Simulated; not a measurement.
# Bands by layer and vacuum level of the (110) face of bcc V (8-atom slab)

How far below the vacuum do the levels of the (110) face of bcc V (8-atom slab) lie, and where along the normal do they sit?

Program: an electronic-structure code. Level of theory: DFT, PBEsol, plane-wave PAW, default files, scalar-relativistic. Results are calculated unless marked as measured.

### 1. Set-up

Symmetry: Im-3m, No. 229, cubic system. Conventional cell: a = 3.029 Å, b = 3.029 Å, c = 3.029 Å, α = 90.00°, β = 90.00°, γ = 90.00°. V has 8 V at 2.62 Å nearest.

### 2. The crystal that the slab is cut from

The crystal itself, as given and without relaxation, is the reference for what the surface changes.

Input file input.yaml:

```yaml
crystal:
  lattice:
    - [-1.51435, 1.51435, 1.51435]
    - [1.51435, -1.51435, 1.51435]
    - [1.51435, 1.51435, -1.51435]
  atoms:
    - { symbol: V, position: [0.0, 0.0, 0.0], spin: 2.0 }
magnetization:
  spin_polarized: true
kpoints:
  mp_grid: { grid: [10, 10, 10] }
scf:
  occupations: { method: fermi_dirac, width: 0.05 }
  n_extra_bands: 4
hamiltonian:
  xc: pbesol
  pseudopotentials: { kind: paw }
output:
  forces: true
  stress: true
```

Command:

```console
dft run input.yaml --threads 4 --pin off --max-ram 12288MiB --backend cpu --events-out ev --progress --plain --runs-dir out
```

Numbers of over 12 decimals in the logs are rounded to 6 here.

What it wrote:

```text
Warning: the band count 11 (scf.n_extra_bands) hosts the net moment |M| = 2.0000 μB (N_el = 13) but caps the reachable moment at 2·n_bands − N_el = 9.0000 μB, below the 12 bands that the automatic rule leaves for it — a moment growing past the seed, or the majority channel's smearing tail, pins there with fewer empty majority states than that count leaves; raise or omit scf.n_extra_bands unless the cap is intended
scf.n_extra_bands = 4 over 7 filled bands (N_el = 13.0): the run solves 11 bands
Engine: dft, x86_64-unknown-linux-gnu
Pseudopotentials: kind: paw
Pseudopotential: V, paw, valence charge 13, recommended cutoff 420 eV (normal), V.paw
Functional definition: PBEsol
  exchange = pbesol_x
  correlation = pbesol_c
Crystal: 1 atoms, lattice volume = 13.891 Å³
Basis set: ecut = 420 eV, 249 PW (Γ), exchange–correlation on 36×36×36 points (8 copies of the dense FFT grid, shifted against one another)
Bands: 11, of which v1, the nominal top of the filled ones, is band 7 counted from 1 (6 counted from 0)
Symmetry: 48 space group operations
Space group: Im-3m (ITA 229), of the structure as read, at distance tolerance 2.4e-5 Å
Magnetic group: BNS 229.140 (UNI 1642), of the structure as read, at distance tolerance 2.4e-5 Å
k-points: 47 of 1000
Non-local potential: V, projectors of the file, l = 0: 3, l = 1: 2, l = 2: 3, l = 3: 1
PAW form: soft (Blöchl's): semilocal exchange-correlation on the pseudo side does not see the compensation charge
PAW frozen core: V, regenerated for the run's functional, and the local potential with it (the file was generated under x = pbe(κ = 0.804, μ = 0.219515), c = pbe(β = 0.066725))
PAW one-centre angular grid: V, 590 points (default); XC on 64 Gauss nodes
Initial density: superposition of atomic densities (chi_scale 0.1, normalization cell)
Starting moments: Σ|m| = 2 μB on 1 of 1 site
Initial wavefunctions: pseudopotential atomic-orbital guess
Functional: x = pbesol(κ = 0.804, μ = 0.123457), c = pbesol(β = 0.046)
SCF iter   1: F=—  HF=-2886.553417 eV  |F-HF|=—  |Δ(HF+E_count)|=         —  Δρ=1.88e-1 (↑1.88e-1 ↓8.97e-2)  dr2=1.74e0  dr2_m=2.33e0  M=0.219 μB ∫|m|=0.219 μB  β_m=0.30  ethr=3.10e-3  ⟨swp⟩=4.1  Hψ=4956  notcnv=0
Mixer restart at iter 1: flushing history
preconditioner: auto → none  [metal: Δε(μ)=0.034 eV  Ē_g=7.240 eV  σ=0.050 eV  W_gap=0.17  n_scr=0 (ndim 8)  ℏωp=22.3 eV  f_vac=0.000  D(μ)=1.17/eV (n_scr^D=12)]
SCF iter   2: F=—  HF=-2885.239988 eV  |F-HF|=—  |Δ(HF+E_count)|=    1.31e0  Δρ=1.01e-1 (↑1.01e-1 ↓8.50e-2)  dr2=9.03e-2  dr2_m=1.09e0  M=0.248 μB ∫|m|=0.248 μB  β_m=0.46  ethr=3.10e-3  ⟨swp⟩=2.9  Hψ=2787  notcnv=0  defer=13
SCF iter   3: F=—  HF=-2885.195709 eV  |F-HF|=—  |Δ(HF+E_count)|=   4.43e-2  Δρ=3.91e-2 (↑3.91e-2 ↓3.81e-2)  dr2=8.78e-4  dr2_m=1.89e-1  M=0.121 μB ∫|m|=0.121 μB  β_m=0.59  ethr=6.95e-4  ⟨swp⟩=2.0  Hψ=1515  notcnv=0  defer=13
SCF iter   4: F=—  HF=-2885.261168 eV  |F-HF|=—  |Δ(HF+E_count)|=   6.55e-2  Δρ=2.57e-3 (↑2.57e-3 ↓1.92e-3)  dr2=1.05e-3  dr2_m=2.03e-4  M=0.032 μB ∫|m|=0.033 μB  β_m=0.72  ethr=6.75e-6  ⟨swp⟩=2.1  Hψ=2032  notcnv=0  defer=13
SCF iter   5: F=—  HF=-2885.260849 eV  |F-HF|=—  |Δ(HF+E_count)|=   3.19e-4  Δρ=1.18e-3 (↑9.16e-4 ↓1.18e-3)  dr2=4.10e-5  dr2_m=1.33e-4  M=0.018 μB ∫|m|=0.018 μB  β_m=0.86  ethr=6.75e-6  ⟨swp⟩=3.0  Hψ=1962  notcnv=0  defer=13
SCF iter   6: F=—  HF=-2885.260922 eV  |F-HF|=—  |Δ(HF+E_count)|=   7.26e-5  Δρ=5.05e-4 (↑5.05e-4 ↓2.88e-4)  dr2=1.45e-5  dr2_m=1.77e-5  M=0.006 μB ∫|m|=0.006 μB  β_m=0.93  ethr=3.16e-7  ⟨swp⟩=2.1  Hψ=1613  notcnv=0  defer=13
SCF iter   7: F=—  HF=-2885.260933 eV  |F-HF|=—  |Δ(HF+E_count)|=   1.14e-5  Δρ=3.86e-5 (↑3.86e-5 ↓2.48e-5)  dr2=1.07e-7  dr2_m=1.05e-7  M=0.000 μB ∫|m|=0.000 μB  β_m=0.93  ethr=1.12e-7  ⟨swp⟩=2.3  Hψ=1531  notcnv=0  defer=13
SCF iter   8: F=—  HF=-2885.260933 eV  |F-HF|=—  |Δ(HF+E_count)|=   4.08e-7  Δρ=1.19e-5 (↑8.11e-6 ↓1.19e-5)  dr2=4.65e-8  dr2_m=1.97e-9  M=-0.000 μB ∫|m|=0.000 μB  β_m=0.97  ethr=8.27e-10  ⟨swp⟩=2.2  Hψ=1441  notcnv=0  defer=13
SCF iter   9: F=—  HF=-2885.260933 eV  |F-HF|=—  |Δ(HF+E_count)|=   3.23e-8  Δρ=1.10e-6 (↑8.12e-7 ↓1.10e-6)  dr2=3.50e-10  dr2_m=2.68e-11  M=-0.000 μB ∫|m|=0.000 μB  β_m=0.98  ethr=3.57e-10  ⟨swp⟩=2.3  Hψ=1502  notcnv=0  defer=13
SCF iter  10: F=-2885.260933 eV  HF=-2885.260933 eV  |F-HF|=3.64e-12  |Δ(HF+E_count)|=  8.96e-11  Δρ=1.62e-7 (↑1.62e-7 ↓1.55e-7)  dr2=8.08e-12  dr2_m=1.26e-12  M=-0.000 μB ∫|m|=0.000 μB  ethr=2.69e-12  ⟨swp⟩=1.0  Hψ=3016  notcnv=0
SCF 1 converged in 10 iterations: F = -2885.260933 eV  dr2 = 8.08e-12
  greatest PAW one-centre occupation: 1.000 electrons in one spin orbital (limit 2), on the V atom at site 0 (counted from 0), in its partial waves of l = 0
WARN: the starting moments were not kept: the SCF closed with an absolute magnetisation of 3.2e-6 μB, where they sum to 2 μB in size (1 site). That is at most 0.1 of that sum. Measured as dr2_m measures the in/out step, that magnetisation stands 3.7e-12 eV from none, at or under the dr2_threshold of 1.0e-7 eV: it is no larger than a step whose dr2_m would equal this threshold. The system may hold no moment; this SCF  [...]
SCF converged after 10 iterations
Magnetization: -0.0000 μB (6.5000 up, 6.5000 down)
Absolute magnetization: 0.0000 μB (∫|ρ↑−ρ↓|, with the PAW one-centre terms)
Spin contamination: 0.0000 ħ² per cell (⟨S²⟩ above its minimum at these occupations)
Per-site moments (μB) at R_I (Å): [(-2.253161917427538e-6, 1.081959)]
Free energy (F): -2885.260933 eV
Harris-Foulkes:  -2885.260933 eV  (|F-HF|=3.64e-12)
Internal energy: -2885.247169 eV  (E = F + TS)
E sigma→0 (E₀):  -2885.254051 eV
Entropy (-TS):   -0.013765 eV (-13.765 meV/atom)
Fermi energy:    15.790568 eV
--- Per-component energies (eV) ---
  E_band       = -153.205803
  E_kinetic    = 335.149214
  E_local      = -915.054474  (includes V_loc(G=0)·N_el)
  E_nonlocal   = -44.395291
  E_hartree    = 416.067881
  E_xc         = -129.164806
  E_vxc        = -164.436697  (∫ρ·V_xc dr)
  E_paw        = -1085.949818  (= ΣΔE_a)
  E_vpaw       = -196.604454  (= ΣTr[D̂ρ^β])
  E_aug_tail   = 0.000251  (compensation charges beyond the density's cutoff)
  E_ewald      = -1462.049804
  E_core_change = 0.149679  (= ΣΔE_core)
  E_smearing   = -0.013765  (= −TS)
  E_closure    = -0.000000  (closes the sum)
  Σ components = -2885.260933   (vs F -2885.260933, Δ=0.00e0)
--- Forces (eV/Å), atoms counted from 1 ---
  atom   1  V     -0.00000000    -0.00000000     0.00000000
  max |Σ_I F_I| component: 1.64e-32 eV/Å
--- Stress (GPa, compression-positive) ---
      -11.365767      -0.000000       0.000000
       -0.000000     -11.365767       0.000000
       -0.000000      -0.000000     -11.365767
  P = ⅓ Tr σ = -11.3658 GPa (-113.658 kbar)
```

It took 1.9 s on 4 threads of Intel Xeon at 2.50GHz (Skylake/Cascade Lake), shared host; peak memory 0.31 GiB; 3.6 s of CPU time.

This step gave:

- free energy: -2885.2609 eV
- energy at zero smearing: -2885.2541 eV
- smearing term TS: 0.01376 eV
- Fermi energy: 15.79 eV
- symmetry operations: 48
- pressure: -11.37 GPa

At this lattice the functional leaves a pressure of -11.4 GPa, which narrows the bands against the functional's own equilibrium. The starting moments died away, so the state found is non-magnetic.

### 3. Relaxation

System of this step: V. The cell holds 8 atoms: 8 V. Cell: a = 2.623 Å, b = 4.283 Å, c = 28.991 Å, α = 90.0°, β = 90.0°, γ = 144.7°. It derives from V. How the cell was made: stoichiometric; both faces alike. Regions: L1, 1 atom (1 V); L2, 1 atom (1 V); L3, 1 atom (1 V); mid, 2 atoms (2 V); rest, 3 atoms (3 V). Vacuum lies along c.

Levels and vacuum steps follow bond lengths, so the atoms are relaxed first. 2 atoms are held to stand for the bulk.

Input file input.yaml:

```yaml
crystal:
  lattice:
    - [2.6229311404, 0.0, 0.0]
    - [-3.4972415206, 2.4729231947, 0.0]
    - [0.0, 0.0, 28.9913001573]
  atoms:
    - { symbol: V, position: [0.0, 0.0, 0.758548255], spin: 2.0 }
    - { symbol: V, position: [0.0, 0.5, 0.684677325], spin: 2.0 }
    - { symbol: V, position: [0.0, 0.0, 0.610806395], spin: 2.0 }
    - { symbol: V, position: [0.0, 0.5, 0.536935465], spin: 2.0 }
    - { symbol: V, position: [0.0, 0.0, 0.463064535], spin: 2.0 }
    - { symbol: V, position: [0.0, 0.5, 0.389193605], spin: 2.0 }
    - { symbol: V, position: [0.0, 0.0, 0.315322675], spin: 2.0 }
    - { symbol: V, position: [0.0, 0.5, 0.241451745], spin: 2.0 }
magnetization:
  spin_polarized: true
kpoints:
  mp_grid: { grid: [20, 20, 1] }
scf:
  occupations: { method: fermi_dirac, width: 0.05 }
  n_extra_bands: 8
hamiltonian:
  xc: pbesol
  pseudopotentials: { kind: paw }
output:
  forces: true
  write_potential: true
  volumetric_format: []
relax:
  f_tol: 0.03
  max_steps: 45
  constraints: [{ sites: [3, 4] }]
```

What it wrote:

```text
[...]
Crystal: 8 atoms, lattice volume = 188.046 Å³
Basis set: ecut = 420 eV, 3707 PW (Γ), exchange–correlation on 36×60×400 points (8 copies of the dense FFT grid, shifted against one another)
Bands: 60, of which v1, the nominal top of the filled ones, is band 52 counted from 1 (51 counted from 0)
Symmetry: 8 space group operations
[...]
k-points: 111 of 400
[...]
Starting moments: Σ|m| = 16 μB on 8 of 8 sites
[...]
SCF iter   1: F=—  HF=-23078.509865 eV  |F-HF|=—  |Δ(HF+E_count)|=         —  Δρ=8.72e-2 (↑8.72e-2 ↓4.06e-2)  dr2=6.79e1  dr2_m=5.82e0  M=8.490 μB ∫|m|=8.492 μB  β_m=0.30  ethr=3.10e-3  ⟨swp⟩=6.5  Hψ=63111  notcnv=0
[...]
spin=Collinear: LDOS preconditioning applied to the charge; magnetization (m = ρ↑ − ρ↓) channel mixes plain (no charge-response kernel on spin).
SCF iter   2: F=—  HF=-23075.675152 eV  |F-HF|=—  |Δ(HF+E_count)|=    2.83e0  Δρ=5.33e-2 (↑5.33e-2 ↓3.40e-2)  dr2=9.78e0  dr2_m=3.02e0  M=8.569 μB ∫|m|=8.570 μB  β_m=0.48  ethr=3.10e-3  ⟨swp⟩=4.2  Hψ=36132  notcnv=0  defer=1
[...]
SCF iter  17: F=-23079.767415 eV  HF=-23079.767415 eV  |F-HF|=3.56e-7  |Δ(HF+E_count)|=   4.09e-8  Δρ=4.12e-6 (↑4.12e-6 ↓3.38e-6)  dr2=3.65e-7  dr2_m=4.25e-9  M=0.000 μB ∫|m|=0.001 μB  ethr=9.61e-10  ⟨swp⟩=10.4  Hψ=89882  notcnv=0
[...]
SCF 1 converged in 17 iterations: F = -23079.767415 eV  dr2 = 3.65e-7
[...]
relax step   1: F+E_penalty+E_count = -23079.76741488 eV  Δ(F+E_penalty+E_count) = +0.000e0 eV  max|allowed force component| = 9.016e-1 eV/Å  Δτ_max = 0.0000 Å  (17 SCF iters, dr2 threshold 2.25e-5 eV, accepted)
[...]
Starting moments: Σ|m| = 16 μB on 8 of 8 sites; this step starts from the density that it was given
[...]
SCF iter   1: F=—  HF=-23079.424572 eV  |F-HF|=—  |Δ(HF+E_count)|=         —  Δρ=2.88e-2 (↑2.88e-2 ↓2.53e-2)  dr2=4.01e0  dr2_m=1.16e0  M=-0.217 μB ∫|m|=0.358 μB  β_m=0.30  ethr=3.10e-3  ⟨swp⟩=4.3  Hψ=36215  notcnv=0
[...]
SCF iter  11: F=-23080.016627 eV  HF=-23080.016628 eV  |F-HF|=1.23e-6  |Δ(HF+E_count)|=   1.97e-7  Δρ=8.40e-6 (↑7.88e-6 ↓8.40e-6)  dr2=1.30e-6  dr2_m=1.19e-8  M=-0.001 μB ∫|m|=0.001 μB  ethr=2.58e-9  ⟨swp⟩=8.4  Hψ=97255  notcnv=0
the starting moments were not kept: the SCF closed with an absolute magnetisation of 6.5e-4 μB, where they sum to 16 μB in size (8 sites). That is at most 0.1 of that sum. Measured as dr2_m measures the in/out step, that magnetisation stands 3.9e-8 eV from none, at or under the dr2_threshold of 5.1e-5 eV: it is no larger than a step whose dr2_m would equal this threshold.
SCF 2 converged in 11 iterations: F = -23080.016627 eV  dr2 = 1.30e-6
relax step   2: F+E_penalty+E_count = -23080.01662652 eV  Δ(F+E_penalty+E_count) = -2.492e-1 eV  max|allowed force component| = 5.281e-1 eV/Å  Δτ_max = 0.1948 Å  (11 SCF iters, dr2 threshold 5.08e-5 eV, accepted)
SCF iter   1: F=—  HF=-23079.494625 eV  |F-HF|=—  |Δ(HF+E_count)|=         —  Δρ=3.06e-2 (↑3.06e-2 ↓2.60e-2)  dr2=4.98e0  dr2_m=1.26e0  M=-0.187 μB ∫|m|=0.335 μB  β_m=0.30  ethr=3.10e-3  ⟨swp⟩=4.3  Hψ=36560  notcnv=0  defer=1
[...]
SCF iter  11: F=-23080.137602 eV  HF=-23080.137602 eV  |F-HF|=8.55e-8  |Δ(HF+E_count)|=   5.10e-8  Δρ=5.10e-6 (↑5.10e-6 ↓3.73e-6)  dr2=1.26e-7  dr2_m=9.83e-9  M=-0.000 μB ∫|m|=0.001 μB  ethr=7.44e-10  ⟨swp⟩=8.1  Hψ=99670  notcnv=0
[...]
SCF 3 converged in 11 iterations: F = -23080.137602 eV  dr2 = 1.26e-7
relax step   3: F+E_penalty+E_count = -23080.13760200 eV  Δ(F+E_penalty+E_count) = -1.210e-1 eV  max|allowed force component| = 1.329e-1 eV/Å  Δτ_max = 0.1904 Å  (11 SCF iters, dr2 threshold 1.74e-5 eV, accepted)
[...]
relax step   4: F+E_penalty+E_count = -23080.14841624 eV  Δ(F+E_penalty+E_count) = -1.081e-2 eV  max|allowed force component| = 2.133e-1 eV/Å  Δτ_max = 0.2000 Å  (13 SCF iters, dr2 threshold 1.12e-6 eV, accepted)
[...]
relax step   5: F+E_penalty+E_count = -23080.16413776 eV  Δ(F+E_penalty+E_count) = -1.572e-2 eV  max|allowed force component| = 1.068e-2 eV/Å  Δτ_max = 0.0753 Å  (11 SCF iters, dr2 threshold 2.88e-6 eV, accepted)
[...]
SCF iter   4: F=-23080.164138 eV  HF=-23080.164138 eV  |F-HF|=8.59e-10  |Δ(HF+E_count)|=  8.19e-10  Δρ=3.00e-7 (↑3.00e-7 ↓2.63e-7)  dr2=9.80e-10  dr2_m=7.37e-11  M=0.000 μB ∫|m|=0.000 μB  ethr=2.91e-12  ⟨swp⟩=5.6  Hψ=68153  notcnv=0
[...]
SCF 6 converged in 4 iterations: F = -23080.164138 eV  dr2 = 9.80e-10
relax step   6: F+E_penalty+E_count = -23080.16413788 eV  Δ(F+E_penalty+E_count) = -1.216e-7 eV  max|allowed force component| = 1.079e-2 eV/Å  Δτ_max = 0.0000 Å  (4 SCF iters, accepted)
NSCF: frozen V_eff on 111 k-points
the band table was solved once a step of the walk had ended and its energy, with any forces and stress, was formed, with the checks that follow a solve (57979 applications of the Hamiltonian). They found nothing against the state; the energy, forces and stress were not computed again (output.eigenvalues in the input reference)
WARN: The output density's exchange-correlation potential varies sharply where the density is thin. Do not read a vacuum level from v_tot or v_xc, or from such a field of the output density. On a cell that repeats whose density bears no net charge and no dipole along the vacuum's axis use v_es (v_loc + v_h of the components); under efield.dipole_correction with no amplitude use v_es + v_field, which holds any externa [...]
SCF converged after 4 iterations
Magnetization: 0.0001 μB (52.0000 up, 52.0000 down)
Absolute magnetization: 0.0001 μB (∫|ρ↑−ρ↓|, with the PAW one-centre terms)
[...]
Per-site moments (μB) at R_I (Å): [(1.2537610689826554e-5, 0.999336), (-4.148624955380043e-6, 0.999336), (8.37406213080272e-6, 1.026628), (4.764742879083014e-6, 1.026628), (4.76474287906997e-6, 1.026628), (8.374062130851235e-6, 1.026628), (-4.148624955285147e-6, 0.999336), (1.2537610689846769e-5, 0.999336)]
Free energy (F): -23080.164138 eV
[...]
Internal energy: -23080.057847 eV  (E = F + TS)
E sigma→0 (E₀):  -23080.110992 eV
Entropy (-TS):   -0.106291 eV (-13.286 meV/atom)
Fermi energy:    7.506973 eV
[...]
--- Forces (eV/Å), atoms counted from 1 ---
  atom   1  V      0.00000000     0.00000000     0.00554814
  atom   2  V      0.00000000     0.00000000     0.01079203
  atom   3  V     -0.00000000     0.00000000    -0.00193806
  atom   4  V      0.00000000     0.00000000    -0.31024767
  atom   5  V      0.00000000     0.00000000     0.31024767
  atom   6  V     -0.00000000     0.00000000     0.00193806
  atom   7  V      0.00000000     0.00000000    -0.01079203
  atom   8  V      0.00000000     0.00000000    -0.00554814
  max |Σ_I F_I| component: 3.21e-17 eV/Å
--- Band table (eV; the first three rows and the last of 222) ---
  k-point 0 ↑: bands = [... 48 lower, 7.6011, 7.6609, 7.7330, 7.9376, 7.9421, 7.9604, 8.0897, 8.1755, ... 4 higher]
  k-point 1 ↑: bands = [... 48 lower, 7.5749, 7.5876, 7.7867, 7.8741, 7.9428, 7.9758, 8.0622, 8.1149, ... 4 higher]
  k-point 2 ↑: bands = [... 48 lower, 7.5364, 7.5365, 7.7539, 7.8160, 7.8256, 7.9313, 8.0277, 8.1502, ... 4 higher]
  k-point 110 ↓: bands = [... 48 lower, 7.0778, 7.5831, 8.0425, 8.8621, 9.2079, 9.2332, 9.2416, 9.4549, ... 4 higher]
--- Relaxed structure (6 steps of the walk, 6 accepted, 0 SCFs on fresh bases) ---
  F+E_penalty+E_count = -23080.16413788 eV   max|allowed force component| = 1.079e-2 eV/Å
  atoms:
    - { symbol: V, position: [0, 0, 0.740854] }
    - { symbol: V, position: [0.0, 0.5, 0.675627] }
    - { symbol: V, position: [0, 0, 0.605061] }
    - { symbol: V, position: [0.0, 0.5, 0.536935] }
    - { symbol: V, position: [0.0, 0.0, 0.463065] }
    - { symbol: V, position: [0.0, 0.5, 0.394939] }
    - { symbol: V, position: [0, 0, 0.324373] }
    - { symbol: V, position: [0.0, 0.5, 0.259146] }
```

Run time: 14 min. Hardware: 4 threads; peak memory 2 GiB.

Relaxation path:

```tsv
step	energy less that of the first step (eV)	largest force component (eV/Å)
1	0.0000	0.9016
2	-0.2492	0.5281
3	-0.3702	0.1329
4	-0.3810	0.2133
5	-0.3967	0.0107
6	-0.3967	0.0108
```

Forces are held to the 8 operations that the run works with; a distortion that breaks them can't arise in this run.

The atoms that moved most (Å):

```tsv
atom	dx	dy	dz	length
V8	0.000	0.000	0.513	0.513
V1	0.000	0.000	-0.513	0.513
V7	0.000	0.000	0.262	0.262
V2	0.000	0.000	-0.262	0.262
V6	0.000	0.000	0.167	0.167
V3	0.000	0.000	-0.167	0.167
```

This step gave:

```yaml
free_energy: -23080.1641 eV
energy_at_zero_smearing: -23080.1110 eV
smearing_term_ts: 0.1063 eV
fermi_energy: 7.507 eV
symmetry_operations: 8
work_function_upper_face: 4.729 eV
work_function_lower_face: 4.729 eV
```

Moves this large partly reflect the lattice, which isn't this functional's own: the parent crystal stands at -11.4 GPa.

[end of part 1 of 3]

[Logs are printed without paths, hosts, clocks, repeated set-up lines and the standing remarks that a program may print on its own settings, such as how far it seeks lower states.]

[Hosts, paths, dates, database ids (printed as entryN), source tags and the programs' standing remarks are cut or masked in the printed files.]

[Maps of the electrostatic potential energy from the program leave out the sawtooth potential of an applied field or a dipole correction, so their vacuum need not be flat; work functions include it.]
